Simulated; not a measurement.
# SbBr3 (Pnma): relaxation for a chemical potential

Wanted: SbBr3 (Pnma) at rest, in the settings of the defect cells.

Program: an electronic-structure code. Level of theory: plane-wave PAW DFT, PBEsol; relaxation of a reference phase for chemical potentials; PAW set soft_1. Results are calculated unless marked as measured.

## 1. Starting point

It takes space group Pnma (No. 62, orthorhombic). The conventional cell has a = 8.486 Å, b = 9.944 Å, c = 6.874 Å, α = 90.00°, β = 90.00°, γ = 90.00°. Nearest to Sb lie 3 Br at 2.53 to 2.55 Å. Nearest to Br lie 1 Sb at 2.55 Å. Br has 1 Sb at 2.53 Å nearest. Farther neighbours and most contacts between anions are not listed.

## 2. Reference phase

Lattice and positions are set free, within the symmetry that the program keeps.

Contents of pbesol/input.yaml:

```yaml
crystal:
  lattice:
    - [8.4862539, 0.0, 0.0]
    - [0.0, 9.9436988, 0.0]
    - [0.0, 0.0, 6.8742507]
  atoms:
    - { symbol: Sb, position: [0.49378261, 0.25, 0.4790739] }
    - { symbol: Sb, position: [0.00621739, 0.75, 0.9790739] }
    - { symbol: Sb, position: [0.50621739, 0.75, 0.5209261] }
    - { symbol: Sb, position: [0.99378261, 0.25, 0.0209261] }
    - { symbol: Br, position: [0.32013263, 0.93403469, 0.63947152] }
    - { symbol: Br, position: [0.07685878, 0.25, 0.66709426] }
    - { symbol: Br, position: [0.17986737, 0.06596531, 0.13947152] }
    - { symbol: Br, position: [0.17986737, 0.43403469, 0.13947152] }
    - { symbol: Br, position: [0.42314122, 0.75, 0.16709426] }
    - { symbol: Br, position: [0.92314122, 0.75, 0.33290574] }
    - { symbol: Br, position: [0.67986737, 0.06596531, 0.36052848] }
    - { symbol: Br, position: [0.82013263, 0.93403469, 0.86052848] }
    - { symbol: Br, position: [0.67986737, 0.43403469, 0.36052848] }
    - { symbol: Br, position: [0.82013263, 0.56596531, 0.86052848] }
    - { symbol: Br, position: [0.32013263, 0.56596531, 0.63947152] }
    - { symbol: Br, position: [0.57685878, 0.25, 0.83290574] }
basis:
  ecutwfc: 420
  xc_grid: 2
hamiltonian:
  xc: pbesol
  pseudopotentials: { kind: paw, paw: { folder: soft_1 }, xc_functional: pbe }
kpoints:
  mp_grid: { grid: [3, 3, 4] }
scf:
  occupations: { method: fermi_dirac, width: 0.01 }
  max_iter: 150
output:
  forces: true
  stress: true
relax:
  f_tol: 0.01
  max_steps: 60
  cell: {}
checkpoint:
  write: "../pbesol.run"
  compress: false
  write_wavefunctions: false
  write_every: 100000
```

Run with:

```bash
$ dft run input.yaml --threads 8 --pin off --max-ram 15073MiB --backend cpu --events-out ev --progress --plain --runs-dir out
```

Numbers of over 12 decimals in the logs are rounded to 6 here.

Output:

```text
[... repeated set-up lines and file paths are left out, and long positions are rounded to six places ...]
Engine: dft, x86_64-unknown-linux-gnu
Pseudopotentials: kind: paw
Pseudopotential: Sb, paw, valence charge 15, recommended cutoff 420 eV (normal), soft_1/Sb.paw
Pseudopotential: Br, paw, valence charge 7, recommended cutoff 420 eV (normal), soft_1/Br.paw
Functional definition: PBEsol
  exchange = pbesol_x
  correlation = pbesol_c
Crystal: 16 atoms, lattice volume = 580.082 Å³
Basis set: ecut = 420 eV, 11323 PW (Γ), exchange–correlation on 120×144×96 points (8 copies of the dense FFT grid, shifted against one another)
Bands: 88, of which v1, the nominal top of the filled ones, is band 72 counted from 1 (71 counted from 0)
Symmetry: 8 space group operations
Space group: Pnma (ITA 62), of the structure as read, at distance tolerance 8.3e-5 Å
k-points: 12 of 36
Non-local potential: Sb, projectors of the file, l = 0: 2, l = 1: 2, l = 2: 2, l = 3: 1
Non-local potential: Br, projectors of the file, l = 0: 2, l = 1: 2, l = 2: 2
PAW form: soft (Blöchl's): semilocal exchange-correlation on the pseudo side does not see the compensation charge
PAW frozen core: Sb, regenerated for the run's functional, and the local potential with it (the file was generated under x = pbe(κ = 0.804, μ = 0.219515), c = pbe(β = 0.066725))
PAW frozen core: Br, regenerated for the run's functional, and the local potential with it (the file was generated under x = pbe(κ = 0.804, μ = 0.219515), c = pbe(β = 0.066725))
PAW one-centre angular grid: Sb, 590 points (default); XC on 64 Gauss nodes
PAW one-centre angular grid: Br, 110 points (default); XC on 64 Gauss nodes
Initial density: superposition of atomic densities (chi_scale 0.1, normalization cell, long waves kept (reshape's long-wave potential 0.03 eV rms))
Initial wavefunctions: pseudopotential atomic-orbital guess
Functional: x = pbesol(κ = 0.804, μ = 0.123457), c = pbesol(β = 0.046)
SCF iter   1: F=—  HF=-58480.992514 eV  |F-HF|=—  |Δ(HF+E_count)|=         —  Δρ=2.63e-2  dr2=5.65e0  ethr=3.10e-3  ⟨swp⟩=8.2  Hψ=4931  notcnv=0  defer=14
preconditioner: auto → Resta (q_TF=auto, 2.163 Å⁻¹)  ε∞=3.9  [insulator: Δε(μ)=2.719 eV  Ē_g=9.260 eV  σ=0.010 eV  W_gap=1.00  n_scr=102 (ndim 8)  ℏωp=15.7 eV  f_vac=0.044  D(μ)=0.00/eV (n_scr^D=0)  ε∞_Penn≈3.9]
SCF iter   2: F=—  HF=-58479.478019 eV  |F-HF|=—  |Δ(HF+E_count)|=    1.51e0  Δρ=1.09e-2  dr2=6.44e-1  ethr=3.10e-3  ⟨swp⟩=4.0  Hψ=2265  notcnv=0  defer=106
SCF iter   3: F=—  HF=-58479.352421 eV  |F-HF|=—  |Δ(HF+E_count)|=   1.26e-1  Δρ=3.57e-3  dr2=6.21e-2  ethr=4.48e-4  ⟨swp⟩=3.0  Hψ=1554  notcnv=0  defer=106
SCF iter   4: F=—  HF=-58479.358134 eV  |F-HF|=—  |Δ(HF+E_count)|=   5.71e-3  Δρ=5.43e-4  dr2=2.28e-3  ethr=4.31e-5  ⟨swp⟩=3.0  Hψ=1710  notcnv=0  defer=106
SCF iter   5: F=—  HF=-58479.359762 eV  |F-HF|=—  |Δ(HF+E_count)|=   1.63e-3  Δρ=1.33e-4  dr2=1.41e-4  ethr=1.59e-6  ⟨swp⟩=2.2  Hψ=1666  notcnv=0  defer=106
SCF iter   6: F=—  HF=-58479.360015 eV  |F-HF|=—  |Δ(HF+E_count)|=   2.53e-4  Δρ=2.70e-5  dr2=7.49e-6  ethr=9.77e-8  ⟨swp⟩=2.0  Hψ=1428  notcnv=0  defer=106
SCF iter   7: F=—  HF=-58479.360010 eV  |F-HF|=—  |Δ(HF+E_count)|=   5.09e-6  Δρ=8.18e-6  dr2=6.08e-7  ethr=5.20e-9  ⟨swp⟩=2.3  Hψ=1856  notcnv=0  defer=106
SCF iter   8: F=-58479.360010 eV  HF=-58479.360010 eV  |F-HF|=1.41e-8  |Δ(HF+E_count)|=   6.89e-7  Δρ=2.68e-6  dr2=6.12e-8  ethr=6.94e-11  ⟨swp⟩=5.0  Hψ=4296  notcnv=0
SCF 1 converged in 8 iterations: F = -58479.360010 eV  dr2 = 6.12e-8
  greatest PAW one-centre occupation: 0.996 electrons in one spin orbital (limit 2), on the Sb atom at site 3 (counted from 0), in its partial waves of l = 2
relax step   1: F+E_penalty+E_count = -58479.36001029 eV  Δ(F+E_penalty+E_count) = +0.000e0 eV  max|allowed force component| = 6.272e-2 eV/Å  Δτ_max = 0.0000 Å  P = -0.506 GPa  Ω = 580.082 Å³  (8 SCF iters, dr2 threshold 1.00e-7 eV, accepted)
[... the SCF cycles and remarks between the steps are left out from here to the last step ...]
relax step   2: F+E_penalty+E_count = -58479.43110396 eV  Δ(F+E_penalty+E_count) = -7.109e-2 eV  max|allowed force component| = 3.418e-1 eV/Å  Δτ_max = 0.1060 Å  P = +0.567 GPa  Ω = 534.107 Å³  energy of the carried Pulay correction = +3.774e-3 eV  (6 SCF iters, dr2 threshold 1.31e-6 eV, accepted)
relax step   3: F+E_penalty+E_count = -58479.31861439 eV  Δ(F+E_penalty+E_count) = +1.125e-1 eV  max|allowed force component| = 2.338e-1 eV/Å  Δτ_max = 0.1934 Å  P = +0.797 GPa  Ω = 513.518 Å³  energy of the carried Pulay correction = +5.568e-3 eV  (6 SCF iters, dr2 threshold 1.60e-6 eV, rejected (line search))
relax step   4: F+E_penalty+E_count = -58479.49631261 eV  Δ(F+E_penalty+E_count) = -6.521e-2 eV  max|allowed force component| = 1.432e-1 eV/Å  Δτ_max = 0.0923 Å  P = +0.018 GPa  Ω = 539.765 Å³  energy of the carried Pulay correction = +3.293e-3 eV  (10 SCF iters, accepted)
relax step   5: F+E_penalty+E_count = -58479.53025434 eV  Δ(F+E_penalty+E_count) = -3.394e-2 eV  max|allowed force component| = 8.239e-2 eV/Å  Δτ_max = 0.0893 Å  P = -0.283 GPa  Ω = 526.696 Å³  energy of the carried Pulay correction = +4.412e-3 eV  (6 SCF iters, dr2 threshold 1.28e-6 eV, accepted)
relax step   6: F+E_penalty+E_count = -58479.53660363 eV  Δ(F+E_penalty+E_count) = -6.349e-3 eV  max|allowed force component| = 3.473e-2 eV/Å  Δτ_max = 0.0271 Å  P = -0.001 GPa  Ω = 520.032 Å³  energy of the carried Pulay correction = +4.993e-3 eV  (5 SCF iters, dr2 threshold 4.61e-7 eV, accepted)
relax step   7: F+E_penalty+E_count = -58479.54073842 eV  Δ(F+E_penalty+E_count) = -4.135e-3 eV  max|allowed force component| = 2.982e-2 eV/Å  Δτ_max = 0.0181 Å  P = -0.001 GPa  Ω = 522.666 Å³  energy of the carried Pulay correction = +4.763e-3 eV  (6 SCF iters, dr2 threshold 7.54e-8 eV, accepted)
relax step   8: F+E_penalty+E_count = -58479.54400872 eV  Δ(F+E_penalty+E_count) = -3.270e-3 eV  max|allowed force component| = 6.918e-3 eV/Å  Δτ_max = 0.0307 Å  P = +0.010 GPa  Ω = 526.750 Å³  energy of the carried Pulay correction = +4.408e-3 eV  (6 SCF iters, dr2 threshold 5.56e-8 eV, accepted)
Basis set: ecut = 420 eV, 10277 PW (Γ), exchange–correlation on 120×128×96 points (8 copies of the dense FFT grid, shifted against one another)
Initial wavefunctions: pseudopotential atomic-orbital guess (no wavefunctions were taken with the density)
iter 1 solved again at ethr=4.40e-7 eV; its pass at ethr=3.10e-3 eV (dr2=6.34e-4 eV) is discarded
SCF iter   1: F=—  HF=-58479.540085 eV  |F-HF|=—  |Δ(HF+E_count)|=         —  Δρ=8.20e-5  dr2=9.52e-6  ethr=4.40e-7  ⟨swp⟩=6.2  Hψ=8053  notcnv=0
SCF iter   2: F=—  HF=-58479.540156 eV  |F-HF|=—  |Δ(HF+E_count)|=   7.14e-5  Δρ=3.88e-5  dr2=1.63e-6  ethr=6.61e-9  ⟨swp⟩=2.0  Hψ=1810  notcnv=0
SCF iter   3: F=—  HF=-58479.540159 eV  |F-HF|=—  |Δ(HF+E_count)|=   2.51e-6  Δρ=6.54e-6  dr2=4.49e-8  ethr=1.13e-9  ⟨swp⟩=2.9  Hψ=1883  notcnv=0
SCF iter   4: F=—  HF=-58479.540159 eV  |F-HF|=—  |Δ(HF+E_count)|=   8.93e-8  Δρ=5.56e-7  dr2=1.62e-9  ethr=3.12e-11  ⟨swp⟩=2.1  Hψ=1588  notcnv=0
SCF iter   5: F=-58479.540159 eV  HF=-58479.540159 eV  |F-HF|=4.37e-11  |Δ(HF+E_count)|=  1.75e-10  Δρ=1.43e-7  dr2=1.16e-10  ethr=1.00e-12  ⟨swp⟩=5.0  Hψ=4282  notcnv=0
SCF 9 converged in 5 iterations: F = -58479.540159 eV  dr2 = 1.16e-10
relax step   9: F+E_penalty+E_count = -58479.54015893 eV  Δ(F+E_penalty+E_count) = +3.850e-3 eV  max|allowed force component| = 6.658e-3 eV/Å  Δτ_max = 0.0000 Å  P = +0.009 GPa  Ω = 526.750 Å³  stress off target by 1.86e-2 GPa  SCF on the basis re-selected at this cell (its energy is not comparable with the rows above)  (5 SCF iters)
basis re-selected at this cell: Δ(F+E_penalty+E_count) = +3.850e-3 eV, ΔP = -0.001 GPa vs the last step (what re-selecting the basis moved, of the pressure what is left beyond the Pulay correction that the steps carried, after the strain that the cell walked [...]
SCF converged after 5 iterations
Free energy (F): -58479.540159 eV
Harris-Foulkes:  -58479.540159 eV  (|F-HF|=4.37e-11)
Internal energy: -58479.540159 eV  (E = F + TS)
E sigma→0 (E₀):  -58479.540159 eV
Fermi energy:    4.271464 eV
--- Per-component energies (eV) ---
  E_band       = -1229.863801
  E_kinetic    = 2218.311777
  E_local      = -11092.224841  (includes V_loc(G=0)·N_el)
  E_nonlocal   = 2183.646189
  E_hartree    = 4298.364211
  E_xc         = -2726.369816
  E_vxc        = -1663.973380  (∫ρ·V_xc dr)
  E_paw        = -45086.845722  (= ΣΔE_a)
  E_vpaw       = -1472.352470  (= ΣTr[D̂ρ^β])
  E_aug_tail   = 0.000512  (compensation charges beyond the density's cutoff)
  E_ewald      = -8276.857139
  E_core_change = 2.434671  (= ΣΔE_core)
  E_smearing   = -0.000000  (= −TS)
  E_closure    = -0.000000  (closes the sum)
  Σ components = -58479.540159   (vs F -58479.540159, Δ=0.00e0)
--- Forces (eV/Å), atoms counted from 1 ---
  atom   1  Sb    -0.00145462     0.00000000     0.00665814
  atom   2  Sb     0.00145462     0.00000000     0.00665814
  atom   3  Sb     0.00145462     0.00000000    -0.00665814
  atom   4  Sb    -0.00145462    -0.00000000    -0.00665814
  atom   5  Br     0.00270171    -0.00426025     0.00143795
  atom   6  Br    -0.00195507     0.00000000     0.00496425
  atom   7  Br    -0.00270171     0.00426025     0.00143795
  atom   8  Br    -0.00270171    -0.00426025     0.00143795
  atom   9  Br     0.00195507    -0.00000000     0.00496425
  atom  10  Br     0.00195507    -0.00000000    -0.00496425
  atom  11  Br    -0.00270171     0.00426025    -0.00143795
  atom  12  Br     0.00270171    -0.00426025    -0.00143795
  atom  13  Br    -0.00270171    -0.00426025    -0.00143795
  atom  14  Br     0.00270171     0.00426025    -0.00143795
  atom  15  Br     0.00270171     0.00426025     0.00143795
  atom  16  Br    -0.00195507    -0.00000000    -0.00496425
  max |Σ_I F_I| component: 3.25e-18 eV/Å
--- Stress (GPa, compression-positive) ---
        0.018561      -0.000000       0.000000
       -0.000000       0.010036       0.000000
        0.000000       0.000000      -0.001556
  P = ⅓ Tr σ = 0.0090 GPa (0.090 kbar)
--- Relaxed structure (8 steps of the walk, 7 accepted, 1 SCFs on fresh bases) ---
  F+E_penalty+E_count = -58479.54015893 eV   max|allowed force component| = 6.658e-3 eV/Å   (the final SCF, on the basis selected at the relaxed cell)
  cell:  # Å, volume = 526.7498 Å³
    - [8.444880, 0.0, 0.0]
    - [0.0, 9.195442, 0.0]
    - [0.0, 0.0, 6.783257]
  atoms:
    - { symbol: Sb, position: [0.476273, 0.250000, 0.496210] }
    - { symbol: Sb, position: [0.023727, 0.75, 0.996210] }
    - { symbol: Sb, position: [0.523727, 0.75, 0.503790] }
    - { symbol: Sb, position: [0.976273, 0.250000, 0.003790] }
    - { symbol: Br, position: [0.323462, 0.941939, 0.633269] }
    - { symbol: Br, position: [0.072020, 0.250000, 0.649782] }
    - { symbol: Br, position: [0.176538, 0.058061, 0.133269] }
    - { symbol: Br, position: [0.176538, 0.441939, 0.133269] }
    - { symbol: Br, position: [0.427980, 0.75, 0.149782] }
    - { symbol: Br, position: [0.927980, 0.75, 0.350218] }
    - { symbol: Br, position: [0.676538, 0.058061, 0.366731] }
    - { symbol: Br, position: [0.823462, 0.941939, 0.866731] }
    - { symbol: Br, position: [0.676538, 0.441939, 0.366731] }
    - { symbol: Br, position: [0.823462, 0.558061, 0.866731] }
    - { symbol: Br, position: [0.323462, 0.558061, 0.633269] }
    - { symbol: Br, position: [0.572020, 0.250000, 0.850218] }
```

Elapsed: 21 s, on 8 threads of AMD EPYC 9B45 (Zen 5), shared host; peak memory 2.5 GiB; 2.5 min of CPU time.

The steps of the relaxation:

```
step  energy less that of the first step (eV)  largest force component (eV/Å)  pressure (GPa)  volume (Å³)
   1                                   0.0000                          0.0627           -0.51       580.08
   2                                  -0.0711                          0.3418            0.57       534.11
   3                                   0.0414                          0.2338            0.80       513.52
   4                                  -0.1363                          0.1431            0.02       539.76
   5                                  -0.1702                          0.0824           -0.28       526.70
   6                                  -0.1766                          0.0347            0.00       520.03
   7                                  -0.1807                          0.0298            0.00       522.67
   8                                  -0.1840                          0.0069            0.01       526.75
  9*                                  -0.1801                          0.0067            0.01       526.75
```

Relaxation steps marked * repeat the geometry before them on a plane-wave basis chosen anew for their cell, so energy and pressure can jump there. Relaxation step 3 was tried and not accepted.

Forces are held to the 8 operations that the run works with; a distortion that breaks them can't arise in this run.

```
conventional cell, symmetrised  before  after  change
                         a (Å)   8.486  8.445  -0.5 %
                         b (Å)   9.944  9.195  -7.5 %
                         c (Å)   6.874  6.783  -1.3 %
              volume (Å³/atom)   36.26  32.92  -9.2 %
```

The atoms that moved most (Å, as changes of fractional coordinates times the final cell):

```
atom      dx     dy      dz  length
 Sb4  -0.148  0.000  -0.116   0.188
 Sb2   0.148  0.000   0.116   0.188
 Sb1  -0.148  0.000   0.116   0.188
 Sb3   0.148  0.000  -0.116   0.188
Br16  -0.041  0.000   0.117   0.124
 Br6  -0.041  0.000  -0.117   0.124
Br10   0.041  0.000   0.117   0.124
 Br9   0.041  0.000  -0.117   0.124
```

The relaxed structure:

```
Sb Br
1.0
     8.44488    0.00000    0.00000
     0.00000    9.19544    0.00000
     0.00000    0.00000    6.78326
Sb Br
4 12
Direct
  0.47627 0.25000 0.49621
  0.02373 0.75000 0.99621
  0.52373 0.75000 0.50379
  0.97627 0.25000 0.00379
  0.32346 0.94194 0.63327
  0.07202 0.25000 0.64978
  0.17654 0.05806 0.13327
  0.17654 0.44194 0.13327
  0.42798 0.75000 0.14978
  0.92798 0.75000 0.35022
  0.67654 0.05806 0.36673
  0.82346 0.94194 0.86673
  0.67654 0.44194 0.36673
  0.82346 0.55806 0.86673
  0.32346 0.55806 0.63327
  0.57202 0.25000 0.85022
```

This step gave:

| Quantity | Value |
| --- | --- |
| energy per atom on the program's zero | -3654.9713 eV |

The relaxation ends with a largest force component of 0.0067 eV/Å and a pressure of 0.01 GPa.

## 3. Summary of results

```
formation energy from Sb (A7 rhombohedral) and Br (solid Br2 (Cmce)) : -0.567 eV/atom
volume per atom, start and end                                       : 36.26 and 32.92 Å³
cell vectors at the end, lengths                                     : 8.445, 9.195, 6.783 Å
```

What this shows: The cell shrank by 9.2 % in volume. From the first step to the last the energy fell by 0.180 eV, across changes of basis, and the largest move was 0.19 Å (Sb4 and 3 other atoms alike). The energy per atom is on the program's own zero and has a meaning only in differences between runs alike.

[Logs are printed without paths, hosts, clocks, repeated set-up lines and the standing remarks that a program may print on its own settings, such as how far it seeks lower states.]

[Elemental Th, Pa, Ac and Ra were run at their measured lattice, without relaxation.]

[Hosts, paths, dates, database ids (printed as entryN), source tags and the programs' standing remarks are cut or masked in the printed files.]
